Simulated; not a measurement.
In doubt: one-shot GW on d or f shells is unsure, so the values of those runs are not to be relied on.

Related calculations, starting from Ag3AuSe2 (I4_132).

```
Ag Se Au
1.0
    -4.97500    4.97500    4.97500
     4.97500   -4.97500    4.97500
     4.97500    4.97500   -4.97500
Ag Se Au
12 8 4
Direct
  0.25000 0.62071 0.37071
  0.62071 0.75000 0.37071
  0.75000 0.87929 0.12929
  0.87929 0.25000 0.12929
  0.37071 0.25000 0.62071
  0.37071 0.62071 0.75000
  0.12929 0.75000 0.87929
  0.12929 0.87929 0.25000
  0.25000 0.12929 0.87929
  0.62071 0.37071 0.25000
  0.75000 0.37071 0.62071
  0.87929 0.12929 0.75000
  0.53781 0.53781 0.53781
  0.53781 0.50000 0.00000
  0.50000 0.00000 0.96219
  0.00000 0.53781 0.50000
  0.96219 0.50000 0.00000
  0.96219 0.96219 0.96219
  0.00000 0.96219 0.50000
  0.50000 0.00000 0.53781
  0.25000 0.25000 0.25000
  0.25000 0.50000 0.00000
  0.50000 0.00000 0.25000
  0.00000 0.25000 0.50000
```

Geometry: measured cell, ions relaxed with r2SCAN. The runs that relaxed it are not among those shown. Spin-orbit coupling is left out unless a run names it.

G0W0 on r2SCAN, 2×2×2 mesh, hard PAW files, bands and screening cutoff raised together. Program: an electronic-structure code.

```
               run  1000 / bands  G0W0 gap (eV)
5456 bands, 280 eV        0.1833          0.636
3145 bands, 190 eV         0.318          0.630
 1016 bands, 80 eV        0.9843          0.605
```

Question: Fit the values against 1000 / bands by a straight line and predict the withheld run, 1686 bands, 120 eV (1000 / bands = 0.5931). How good is the prediction?

Least squares: the means are x = 0.4952 and y = 0.624 eV; Σ(x − x̄)(y − ȳ) = -0.01386 and Σ(x − x̄)² = 0.3679, so the slope is -0.03768.

G0W0: 0.642 −0.0377 x eV, with an r.m.s. residual of 0.000 eV. It predicts 0.620 eV; the run gave 0.632 eV, a miss of +0.012 eV, 39 % of the range of the series. The form is too simple for this series.

The intercept estimates the gap at the basis limit on this mesh.

Limits: not at the basis limit; d shell near the gap, gap tends to lie low; no spin-orbit coupling; coarse k mesh.

[Paths, hosts, dates, memory and timing lines, banners, echoed tables and standing remarks are left out of the program output.]

Wall times in the study that this comes from, which may hold more runs than are used here (G0W0, r2SCAN, Ag3AuSe2, 24 atoms, k-mesh 2×2×2, cutoff 930 eV, contour deformation), all on 1 × NVIDIA GB200 (shared by up to 2 runs) with 16 threads of Arm Neoverse V2, shared host:

| empty bands | screening cutoff | wall time |
| --- | --- | --- |
| 800 | 80 eV | 16 s |
| 1470 | 120 eV | 30 s |
| 2929 | 190 eV | 67 s |
| 5240 | 280 eV | 4.4 min |

[Logs are printed without paths, hosts, clocks, repeated set-up lines and the standing remarks that a program may print on its own settings, such as how far it seeks lower states.]

[Runs of the session that timed out or met a known fault of the program may be left out.]

[Cells called generated may have been cut or substituted from an entry of the Crystallography Open Database or the Materials Project.]

[Hosts, paths, dates, database ids (printed as entryN), source tags and the programs' standing remarks are cut or masked in the printed files.]
